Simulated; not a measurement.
## SnPHO3 (Cc): G0W0 under other settings

A base run on SnPHO3 (Cc), then changed inputs.

Main program and level: unnamed code; G0W0 on PBE, plane waves, PAW; PAW set soft_1.

## Step 1: The starting structure

It takes space group Cc (No. 9, monoclinic). Conventional cell: a = 7.076 Å, b = 12.347 Å, c = 4.682 Å, α = 90.00°, β = 120.93°, γ = 90.00°. Nearest to Sn lie 3 O at 2.17 to 2.24 Å. Nearest to H lie 1 P at 1.41 Å. Nearest to P lie 1 H at 1.41 Å and 3 O at 1.54 to 1.55 Å. Nearest to O lie 1 P at 1.54 Å and 1 Sn at 2.24 Å. Nearest to O lie 1 P at 1.54 Å and 1 Sn at 2.17 Å. Nearest to O lie 1 P at 1.55 Å and 1 Sn at 2.19 Å. Farther neighbours and most contacts between anions are not listed.

Geometry: measured cell, ions relaxed with PBE. The runs that relaxed it are not among those shown.

## Step 2: The base run: 2×2×4 mesh, 398 empty bands, screening to 100 eV, PAW set soft_1 files

G0W0 replaces the xc potential by the self-energy, built once from these orbitals. Only a window of levels is corrected, while the sums run over the empty bands that the input names. This step takes PAW set soft_1 files.

The input, input.yaml:

```yaml
crystal:
  lattice:
    - [3.53785, -6.1734, 0.0]
    - [3.53785, 6.1734, 0.0]
    - [-2.4064519505, 0.0, 4.0161146174]
  atoms:
    - { symbol: Sn, position: [0.0346348397, 0.7576168482, 0.9413116492] }
    - { symbol: Sn, position: [0.7576168482, 0.0346348397, 0.4413116492] }
    - { symbol: H, position: [0.4125363365, 0.3019608886, 0.896928282] }
    - { symbol: H, position: [0.3019608886, 0.4125363365, 0.396928282] }
    - { symbol: P, position: [0.6386177545, 0.3656956079, 0.108934328] }
    - { symbol: P, position: [0.3656956079, 0.6386177545, 0.608934328] }
    - { symbol: O, position: [0.762687513, 0.6070401173, 0.4190579079] }
    - { symbol: O, position: [0.6070401173, 0.762687513, 0.9190579079] }
    - { symbol: O, position: [0.5656347291, 0.1431609431, 0.173991049] }
    - { symbol: O, position: [0.1431609431, 0.5656347291, 0.673991049] }
    - { symbol: O, position: [0.7922713772, 0.3988630448, 0.916646784] }
    - { symbol: O, position: [0.3988630448, 0.7922713772, 0.416646784] }
kpoints:
  mp_grid: { grid: [2, 2, 4] }
hamiltonian:
  xc: pbe
  pseudopotentials: { kind: paw, paw: { folder: soft_1 } }
scf:
  occupations: { method: fixed }
gw:
  n_empty_bands: 398
  ecut_chi: 100
  qp_bands: [v4, c4]
  qp_kpoints: band_edges
  screening: { model: contour_deformation }
```

Command:

```
$ dft run input.yaml --threads 2 --pin off --max-ram 92160MiB --backend cuda --events-out ev --progress --plain --runs-dir out --devices 1 --max-vram 13GiB
```

Numbers of over 12 decimals in the logs are rounded to 6 here.

What it wrote:

```text
GPUs: using 1 of 1 available (devices: 1).
Engine: dft, x86_64-unknown-linux-gnu
Pseudopotentials: kind: paw
Pseudopotential: Sn, paw, valence charge 14, recommended cutoff 420 eV (normal), soft_1/Sn.paw
Pseudopotential: H, paw, valence charge 1, recommended cutoff 420 eV (normal), soft_1/H.paw
Pseudopotential: P, paw, valence charge 5, recommended cutoff 420 eV (normal), soft_1/P.paw
Pseudopotential: O, paw, valence charge 6, recommended cutoff 420 eV (normal), soft_1/O.paw
Functional definition: PBE
  parameter kappa = 0.804
  parameter beta = 0.066725
  exchange = pbe_x(kappa = kappa, mu = beta*pi^2/3)
  correlation = pbe_c(beta = beta)
device memory: the entry about to start is reckoned to put 2.1 GiB on a device that reports 60.9 GiB free (of which the cap on the GPU budget leaves the run 13.0 GiB)
GPU FFT provider: cuFFT
GPU libraries: cuBLAS 13.8.2, cuFFT 12.4.0, cuSOLVER 12.3.4
Crystal: 12 atoms, lattice volume = 175.428 Å³
Basis set: ecut = 420 eV, 3423 PW (Γ)
Bands: 50, of which v1, the nominal top of the filled ones, is band 38 counted from 1 (37 counted from 0)
Symmetry: 2 space group operations
Space group: Cc (ITA 9), of the structure as read, at distance tolerance 5.6e-5 Å
k-points: 9 of 16 (time reversal used)
Non-local potential: Sn, projectors of the file, l = 0: 2, l = 1: 2, l = 2: 2, l = 3: 1
Non-local potential: H, projectors of the file, l = 0: 2, l = 1: 1
Non-local potential: P, projectors of the file, l = 0: 2, l = 1: 2, l = 2: 1
Non-local potential: O, projectors of the file, l = 0: 2, l = 1: 2, l = 2: 1
PAW form: soft (Blöchl's): semilocal exchange-correlation on the pseudo side does not see the compensation charge
PAW one-centre angular grid: Sn, 590 points (default); XC on 64 Gauss nodes
PAW one-centre angular grid: H, 110 points (default); XC on 64 Gauss nodes
PAW one-centre angular grid: P, 110 points (default); XC on 64 Gauss nodes
PAW one-centre angular grid: O, 110 points (default); XC on 64 Gauss nodes
Initial density: superposition of atomic densities (chi_scale 0.1, normalization cell, long waves kept (reshape's long-wave potential 0.29 eV rms))
Initial wavefunctions: pseudopotential atomic-orbital guess
GPU buffer pool allocated for 73728 grid points (all kernels)
GPU transforms: local potential and band sums: pruned to the plane-wave sphere, on 48×48×32
Functional: x = pbe(κ = 0.804, μ = 0.219515), c = pbe(β = 0.066725)
SCF iter   1: F=—  HF=-17002.346185 eV  |F-HF|=—  |Δ(HF+E_count)|=         —  Δρ=7.79e-2  dr2=9.51e0  ethr=3.10e-3  ⟨swp⟩=5.0  Hψ=1792  notcnv=0  defer=78
preconditioner: auto → Resta (q_TF=auto, 2.373 Å⁻¹)  ε∞=2.9  [insulator: Δε(μ)=3.884 eV  Ē_g=17.947 eV  n_scr=42 (ndim 8)  ℏωp=24.4 eV  f_vac=0.044  ε∞_Penn≈2.9]
[...]
NSCF: frozen V_eff on 1 k-points
device memory: the entry about to start is reckoned to put 0.8 GiB on a device that reports 57.6 GiB free (of which the cap on the GPU budget leaves the run 13.0 GiB)
NSCF: frozen V_eff on 1 k-points
SCF converged after 11 iterations
Free energy (F): -16999.564067 eV
Harris-Foulkes:  -16999.564067 eV  (|F-HF|=4.89e-9)
Internal energy: -16999.564067 eV  (E = F + TS)
E sigma→0 (E₀):  -16999.564067 eV
Fermi energy:    4.551416 eV
--- Per-component energies (eV) ---
  E_band       = -466.078454
  E_kinetic    = 1532.912107
  E_local      = -6093.872515  (includes V_loc(G=0)·N_el)
  E_nonlocal   = 665.668801
  E_hartree    = 2604.420075
  E_xc         = -848.729457
  E_vxc        = -857.810431  (∫ρ·V_xc dr)
  E_paw        = -10831.572988  (= ΣΔE_a)
  E_vpaw       = -921.822138  (= ΣTr[D̂ρ^β])
  E_aug_tail   = 0.003085  (compensation charges beyond the density's cutoff)
  E_ewald      = -4028.393175
  E_smearing   = -0.000000  (= −TS)
  E_closure    = 0.000000  (closes the sum)
  Σ components = -16999.564067   (vs F -16999.564067, Δ=0.00e0)
--- Band table (eV; the first three rows and the last of 9) ---
  k-point 0: bands = [... 34 lower, 2.7989, 2.8935, 3.7145, 4.5514, 8.3251, 9.5656, 9.6377, 9.8452, ... 8 higher]
  k-point 1: bands = [... 34 lower, 2.7632, 3.1447, 3.5445, 4.2663, 8.3206, 8.9760, 9.6202, 10.2104, ... 8 higher]
  k-point 2: bands = [... 34 lower, 3.1615, 3.1615, 3.7258, 3.7258, 8.1476, 8.1476, 10.0584, 10.0584, ... 8 higher]
  k-point 8: bands = [... 34 lower, 3.1697, 3.1697, 3.7717, 3.7717, 8.2024, 8.2024, 9.5552, 9.5552, ... 8 higher]
--- G₀W₀: contour deformation, 6 samples at zero and on the imaginary axis and 1 off it, 16 q-points, 398 empty bands' worth ---
  eigenvalues of the whole cell's RPA ε∞ on this k-mesh (on a slab, of 1 + 4πα/V) = 3.2867, 3.4093, 3.4594; static W/v taken at q = 0 is 0.294675
  gw.qp_kpoints: band_edges: 9 of 9 stored k-points solved, in 1 pass; an edge of the gap read off the rows below is read off those points alone
    ik  band        ε_KS         Σx   Σc(E_QP)       V_xc       Z   E_QP_lin       E_QP  E_QP is
     0    35      2.7989   -24.4958     4.2890   -19.1733  0.7608     1.7480     1.7655  root
     0    36      2.8935   -25.5053     4.7358   -19.7891  0.7517     1.8965     1.9132  root
     0    37      3.7145   -21.8878     3.0041   -17.8594  0.7789     2.6759     2.6903  root
     0    38      4.5514   -20.5090     2.0400   -17.5610  0.7909     3.6344     3.6435  root
     0    39      8.3251    -7.6778    -3.5273   -11.9599  0.8213     9.0861     9.0799  root
     0    40      9.5656    -9.4009    -3.6303   -13.9841  0.8060    10.5301    10.5185  root
     0    41      9.6377    -7.0314    -3.8335   -11.6809  0.8143    10.4625    10.4537  root
     0    42      9.8452    -8.6485    -3.7476   -13.3347  0.8058    10.7958    10.7838  root
[...]
8    39      8.2024    -7.5587    -3.3192   -11.5546  0.8205     8.8839     8.8790  root
     8    40      8.2024    -7.5587    -3.3192   -11.5546  0.8205     8.8839     8.8790  root
     8    41      9.5552    -8.3409    -3.7219   -12.9724  0.8114    10.4754    10.4648  root
     8    42      9.5552    -8.3409    -3.7219   -12.9724  0.8114    10.4754    10.4648  root
```

Run time: 16 s. Hardware: 1 × NVIDIA H100 80GB HBM3 (shared by 6 runs) with 2 threads of AMD EPYC 7R13 (Zen 3), shared host; peak memory 1.5 GiB; 18 s of CPU time.

Reading the cycles: dr2 is the Hartree energy of the density residual (eV), the measure of convergence; HF is the Harris–Foulkes estimate of the energy, which meets the free energy F at convergence.

This step gave:

```
bands summed                                 : 436
RPA ε∞ on this mesh (eigenvalues)            : 3.287, 3.409, 3.459
plane waves in the screening matrix          : 389
q-points in the mesh                         : 16
G0W0 gap on the mesh                         : 5.188 eV
k of the valence top                         : 0, 0, 0
k of the conduction bottom                   : 0, 0, -0.5
starting gap on the mesh                     : 3.596 eV
Z at the valence top                         : 0.7909
Z at the conduction bottom                   : 0.8193
least direct G0W0 gap on the computed points : 5.436 eV
```

The gap on the mesh goes from 3.60 eV to 5.19 eV, a correction of +1.59 eV. Between the two edge states, bare exchange in place of the xc potential would open the gap by 6.96 eV, and correlation takes back 5.37 eV.

## Step 3: Variant: potentials

Other atomic data (norm-conserving) test the pseudisation: the cutoff goes from 420 to 1240 eV, with the same valence electrons.

This step: G0W0 on PBE, plane waves, norm-conserving pseudopotentials.

input.yaml: that of step 2 with these lines changed.

```diff
@@ -22,3 +22,3 @@
   xc: pbe
-  pseudopotentials: { kind: paw, paw: { folder: soft_1 } }
+  pseudopotentials: { kind: nc }
 scf:
```

What it wrote:

```text
GPUs: using 1 of 1 available (devices: 1).
[...]
GPU FFT provider: cuFFT
GPU libraries: cuBLAS 13.8.2, cuFFT 12.4.0, cuSOLVER 12.3.4
Crystal: 12 atoms, lattice volume = 175.428 Å³
Basis set: ecut = 1240 eV, 17439 PW (Γ)
Bands: 50, of which v1, the nominal top of the filled ones, is band 38 counted from 1 (37 counted from 0)
[... 1 set-up line as in the run before ...]
[...]
k-points: 9 of 16 (time reversal used)
[...]
GPU buffer pool allocated for 437400 grid points (all kernels)
[...]
SCF iter   1: F=—  HF=-7616.466663 eV  |F-HF|=—  |Δ(HF+E_count)|=         —  Δρ=8.34e-2  dr2=1.02e1  ethr=3.10e-3  ⟨swp⟩=9.1  Hψ=2619  notcnv=0  defer=86
[...]
SCF iter  11: F=-7613.106546 eV  HF=-7613.106546 eV  |F-HF|=3.35e-9  |Δ(HF+E_count)|=   2.93e-8  Δρ=3.38e-6  dr2=1.80e-8  ethr=1.32e-10  ⟨swp⟩=5.0  Hψ=1389  notcnv=0
SCF 1 converged in 11 iterations: F = -7613.106546 eV  dr2 = 1.80e-8
[...]
0    35      2.8366   -24.5287     4.2913   -19.1934  0.7606     1.7748     1.7926  root
     0    36      2.9353   -25.5057     4.7297   -19.7810  0.7517     1.9231     1.9404  root
     0    37      3.7536   -21.9030     2.9989   -17.8706  0.7789     2.7055     2.7201  root
     0    38      4.5882   -20.5226     2.0361   -17.5672  0.7908     3.6596     3.6689  root
     0    39      8.3675    -7.6765    -3.5321   -11.9623  0.8214     9.1274     9.1213  root
     0    40      9.6118    -9.3899    -3.6394   -13.9819  0.8060    10.5759    10.5644  root
     0    41      9.6791    -7.0161    -3.8397   -11.6707  0.8144    10.5027    10.4940  root
     0    42      9.8846    -8.6323    -3.7545   -13.3246  0.8058    10.8343    10.8224  root
[...]
8    39      8.2450    -7.5536    -3.3243   -11.5527  0.8205     8.9246     8.9198  root
     8    40      8.2450    -7.5536    -3.3243   -11.5527  0.8205     8.9246     8.9198  root
     8    41      9.5972    -8.3306    -3.7287   -12.9680  0.8114    10.5165    10.5059  root
     8    42      9.5972    -8.3306    -3.7287   -12.9680  0.8114    10.5165    10.5059  root
[key lines of the parts left out:]
SCF converged after 11 iterations
Free energy (F): -7613.106546 eV
Fermi energy:    4.588150 eV
```

It took 35 s on 1 × NVIDIA H100 80GB HBM3 (shared by 6 runs) with 2 threads; peak memory 2.6 GiB.

The G0W0 gap on the mesh is 5.202 eV.

Against the base:

| setting | base | variant |
| --- | --- | --- |
| files | PAW set soft_1 | norm-conserving |

| quantity | variant | base |
| --- | --- | --- |
| starting gap on the mesh | 3.601 | 3.596 |
| G0W0 gap on the mesh | 5.202 | 5.188 |
| least direct G0W0 gap on the computed points | 5.452 | 5.436 |
| Z at the valence top | 0.791 | 0.791 |
| Z at the conduction bottom | 0.819 | 0.819 |

## Step 4: Variant: potentials

This step: G0W0 on PBE, plane waves, PAW.

input.yaml: that of step 3 with these lines changed.

```diff
@@ -22,3 +22,3 @@
   xc: pbe
-  pseudopotentials: { kind: nc }
+  pseudopotentials: { kind: paw, source: dft }
 scf:
```

What it wrote:

```text
GPUs: using 1 of 1 available (devices: 1).
[...]
GPU FFT provider: cuFFT
GPU libraries: cuBLAS 13.8.2, cuFFT 12.4.0, cuSOLVER 12.3.4
Crystal: 12 atoms, lattice volume = 175.428 Å³
Basis set: ecut = 930 eV, 11341 PW (Γ)
Bands: 58, of which v1, the nominal top of the filled ones, is band 46 counted from 1 (45 counted from 0)
[... 1 set-up line as in the run before ...]
[...]
k-points: 9 of 16 (time reversal used)
[...]
GPU buffer pool allocated for 345600 grid points (all kernels)
[...]
SCF iter   1: F=—  HF=-24406.558812 eV  |F-HF|=—  |Δ(HF+E_count)|=         —  Δρ=9.06e-2  dr2=1.37e1  ethr=3.10e-3  ⟨swp⟩=5.0  Hψ=1931  notcnv=0  defer=86
[...]
SCF iter  11: F=-24401.549036 eV  HF=-24401.549036 eV  |F-HF|=2.44e-8  |Δ(HF+E_count)|=   5.32e-8  Δρ=6.00e-6  dr2=5.05e-8  ethr=1.09e-10  ⟨swp⟩=3.2  Hψ=1125  notcnv=0
SCF 1 converged in 11 iterations: F = -24401.549036 eV  dr2 = 5.05e-8
[...]
0    43      3.4347   -24.4921     4.2811   -19.1718  0.7607     2.3779     2.3957  root
     0    44      3.5320   -25.4973     4.7270   -19.7797  0.7516     2.5243     2.5415  root
     0    45      4.3512   -21.8864     2.9977   -17.8597  0.7787     3.3077     3.3223  root
     0    46      5.1900   -20.5021     2.0331   -17.5554  0.7906     4.2672     4.2765  root
     0    47      8.9631    -7.6759    -3.5325   -11.9581  0.8212     9.7189     9.7128  root
     0    48     10.2031    -9.3861    -3.6415   -13.9710  0.8058    11.1579    11.1465  root
     0    49     10.2748    -7.0180    -3.8429   -11.6681  0.8142    11.0905    11.0819  root
     0    50     10.4829    -8.6341    -3.7569   -13.3208  0.8056    11.4245    11.4127  root
[...]
8    47      8.8407    -7.5531    -3.3247   -11.5491  0.8204     9.5168     9.5120  root
     8    48      8.8407    -7.5531    -3.3247   -11.5491  0.8204     9.5168     9.5120  root
     8    49     10.1915    -8.3290    -3.7311   -12.9614  0.8113    11.1033    11.0928  root
     8    50     10.1915    -8.3290    -3.7311   -12.9614  0.8113    11.1033    11.0928  root
[key lines of the parts left out:]
SCF converged after 11 iterations
Free energy (F): -24401.549036 eV
Fermi energy:    5.190011 eV
```

Elapsed: 35 s, on 1 × NVIDIA H100 80GB HBM3 (shared by 6 runs) with 2 threads; peak memory 2.3 GiB; 42 s of CPU time.

The G0W0 gap on the mesh is 5.186 eV.

Against the base:

| setting | base | variant |
| --- | --- | --- |
| files | PAW set soft_1 | hard PAW |

| quantity | variant | base |
| --- | --- | --- |
| starting gap on the mesh | 3.595 | 3.596 |
| G0W0 gap on the mesh | 5.186 | 5.188 |
| least direct G0W0 gap on the computed points | 5.436 | 5.436 |
| Z at the valence top | 0.791 | 0.791 |
| Z at the conduction bottom | 0.819 | 0.819 |

## Step 5: Variant: frequency model

A plasmon pole stands in for the full frequency dependence of the screening; this run shows what that costs in accuracy.

This step: G0W0 on PBE, plane waves, PAW; PAW set soft_1.

input.yaml: that of step 4 with these lines changed.

```diff
@@ -22,3 +22,3 @@
   xc: pbe
-  pseudopotentials: { kind: paw, source: dft }
+  pseudopotentials: { kind: paw, paw: { folder: soft_1 } }
 scf:
@@ -30,2 +30,2 @@
   qp_kpoints: band_edges
-  screening: { model: contour_deformation }
+  screening: { model: godby_needs }
```

What it wrote:

```text
GPUs: using 1 of 1 available (devices: 1).
[...]
GPU FFT provider: cuFFT
GPU libraries: cuBLAS 13.8.2, cuFFT 12.4.0, cuSOLVER 12.3.4
Crystal: 12 atoms, lattice volume = 175.428 Å³
Basis set: ecut = 420 eV, 3423 PW (Γ)
Bands: 50, of which v1, the nominal top of the filled ones, is band 38 counted from 1 (37 counted from 0)
[... 1 set-up line as in the run before ...]
[...]
k-points: 9 of 16 (time reversal used)
[...]
GPU buffer pool allocated for 73728 grid points (all kernels)
[...]
SCF iter   1: F=—  HF=-17002.346185 eV  |F-HF|=—  |Δ(HF+E_count)|=         —  Δρ=7.79e-2  dr2=9.51e0  ethr=3.10e-3  ⟨swp⟩=5.0  Hψ=1792  notcnv=0  defer=78
[...]
SCF iter  11: F=-16999.564067 eV  HF=-16999.564067 eV  |F-HF|=4.89e-9  |Δ(HF+E_count)|=   1.71e-8  Δρ=1.84e-6  dr2=6.44e-9  ethr=1.32e-10  ⟨swp⟩=1.8  Hψ=1068  notcnv=0
SCF 1 converged in 11 iterations: F = -16999.564067 eV  dr2 = 6.44e-9
[...]
0    35      2.7989   -24.4958     4.2957   -19.1733  0.7856     1.7643     1.7721  root
     0    36      2.8935   -25.5053     4.7391   -19.7891  0.7786     1.9089     1.9164  root
     0    37      3.7145   -21.8878     3.0073   -17.8594  0.8000     2.6872     2.6935  root
     0    38      4.5514   -20.5090     2.0507   -17.5610  0.8083     3.6501     3.6541  root
     0    39      8.3251    -7.6778    -3.5072   -11.9599  0.8380     9.1031     9.1000  root
     0    40      9.5656    -9.4009    -3.5762   -13.9841  0.8257    10.5781    10.5726  root
     0    41      9.6377    -7.0314    -3.7935   -11.6809  0.8351    10.4979    10.4938  root
     0    42      9.8452    -8.6485    -3.6906   -13.3347  0.8270    10.8464    10.8408  root
[...]
8    39      8.2024    -7.5587    -3.3006   -11.5546  0.8373     8.9001     8.8977  root
     8    40      8.2024    -7.5587    -3.3006   -11.5546  0.8373     8.9001     8.8977  root
     8    41      9.5552    -8.3409    -3.6771   -12.9724  0.8311    10.5146    10.5096  root
     8    42      9.5552    -8.3409    -3.6771   -12.9724  0.8311    10.5146    10.5096  root
[key lines of the parts left out:]
SCF converged after 11 iterations
Free energy (F): -16999.564067 eV
Fermi energy:    4.551416 eV
```

The job ended after 35 s (1 × NVIDIA H100 80GB HBM3 (shared by 6 runs) with 2 threads; peak memory 1.8 GiB; 49 s of CPU time).

The G0W0 gap on the mesh is 5.198 eV.

Against the base:

| setting | base | variant |
| --- | --- | --- |
| frequency model | contour deformation | plasmon pole |

| quantity | variant | base |
| --- | --- | --- |
| starting gap on the mesh | 3.596 | 3.596 |
| G0W0 gap on the mesh | 5.198 | 5.188 |
| least direct G0W0 gap on the computed points | 5.446 | 5.436 |
| Z at the valence top | 0.808 | 0.791 |
| Z at the conduction bottom | 0.836 | 0.819 |

## Step 6: What came out

```yaml
base: 5.19 eV, 16 s
potentials: 5.20 eV, 35 s
potentials: 5.19 eV, 35 s
frequency_model: 5.20 eV, 35 s
```

What this shows: Potentials: the gap moves by +0.01 eV and the time by a factor of 2.1 (the plane-wave cutoff goes from 420 to 1240 eV). Potentials: the gap moves by −0.001 eV and the time by a factor of 2.1 (the plane-wave cutoff goes from 420 to 930 eV). Frequency model: the gap moves by +0.01 eV and the time by a factor of 2.1. All runs here use a coarse mesh and modest cutoffs; they test settings and are not final values. The 2×2×4 mesh is coarse for this cell (its supercell is 14 Å along the shortest edge). The RPA ε∞ on it, from the PBE start, is 3.29, 3.41 and 3.46; such meshes misread the long-range screening, most where the gap is narrow. The many-body steps are scalar-relativistic: spin-orbit coupling is not in them.

[Paths, hosts, dates, memory and timing lines, banners, echoed tables and standing remarks are left out of the program output.]

[Logs are printed without paths, hosts, clocks, repeated set-up lines and the standing remarks that a program may print on its own settings, such as how far it seeks lower states.]

[Runs of the session that timed out or met a known fault of the program may be left out.]

[Cells called generated may have been cut or substituted from an entry of the Crystallography Open Database or the Materials Project.]

[Hosts, paths, dates, database ids (printed as entryN), source tags and the programs' standing remarks are cut or masked in the printed files.]
